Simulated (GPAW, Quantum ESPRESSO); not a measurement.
Consider CaIn (Pm-3m).

```xyz
2
Lattice="3.8434 0.0000 0.0000 0.0000 3.8434 0.0000 0.0000 0.0000 3.8434" Properties=species:S:1:pos:R:3 pbc="T T T"
In    1.9217    1.9217    1.9217
Ca    0.0000    0.0000    0.0000
```

Absorber: atom 1, with 8 Ca at 3.33 Å and 6 In at 3.84 Å (cube and octahedron, as in bcc, site symmetry m-3m). Method: Quantum ESPRESSO XSpectra, LDA, excited-electron core hole (neutral cell), 4-atom cell with 5.4 Å between holes, 5×5×5 k points, dipole transitions, Lorentzian half width 3.96 eV (not a setting of the program: the run's 0.4 eV curve was folded afterwards with a further Lorentzian).

What does the In K edge look like?

Main maxima up to 30 eV above the zero (height): 7.1 eV (1.11) and 26.3 eV (0.98). A K edge sees empty p states on the absorber. 

The In K spectrum (energy from the energy zero of the input (xe0, at the border of filled and empty states); intensity scaled to a mean of 1 over the first 20 eV; folded afterwards to Lorentzian half width 3.96 eV; the points at xe0, where the cut of filled states can leave a spike, are interpolated):

```
E (eV)  intensity
  -2.0       0.45
  -1.0       0.55
   0.0       0.66
   1.0       0.77
   2.0       0.85
   3.0       0.93
   4.0       0.99
   5.0       1.06
   6.0       1.10
   7.0       1.11
   8.0       1.11
   9.0       1.09
  10.0       1.07
  11.0       1.05
  12.0       1.03
  13.0       1.02
  14.0       1.01
  15.0       1.01
  16.0       1.01
  17.0       1.00
  18.0       0.99
  19.0       0.98
  20.0       0.97
  21.0       0.96
  22.0       0.96
  23.0       0.97
  24.0       0.97
  25.0       0.98
  26.0       0.98
  27.0       0.98
  28.0       0.97
  29.0       0.96
  30.0       0.93
  31.0       0.91
  32.0       0.90
```

The holes are only 5.4 Å apart, so the shape is probably not converged with cell size; no larger cell was run here. The structure is a computed Materials Project entry and may be a hypothetical form.

What the underlying runs cost (LDA, CaIn, cutoff 45 Ry), all on 4 MPI ranks of Arm Neoverse V2, shared host:

| program | run | atoms | k-mesh | core hole | wall time |
| --- | --- | --- | --- | --- | --- |
| Quantum ESPRESSO's pw.x | SCF | 2 | 7×7×7 | – | 3.8 s |
| Quantum ESPRESSO's pw.x | SCF | 4 | 6×6×6 | XCH | 13 s |
| Quantum ESPRESSO's xspectra.x | absorption spectrum | 4 | 5×5×5 | XCH | 43 s |

Each time is that of one step. Some steps read the files of earlier runs, which need not all be listed here.

[Banner, clock and machine lines of the logs are left out without a mark of their own.]

[Logs are printed without paths, hosts, clocks, repeated set-up lines and the standing remarks that a program may print on its own settings, such as how far it seeks lower states.]

[Hosts, paths, dates, database ids (printed as entryN), source tags and the programs' standing remarks are cut or masked in the printed files.]

[Lists of maxima count a maximum above −3 eV only where it reaches 4 % of the highest in the window and stands out from its surroundings by 2 % of it (1.5 % where it reaches 55 %); shoulders and weaker maxima are passed over, and of the rest the first, up to two pre-edge ones and the few strongest are named.]

[This study's Quantum ESPRESSO runs used version 7.5.]
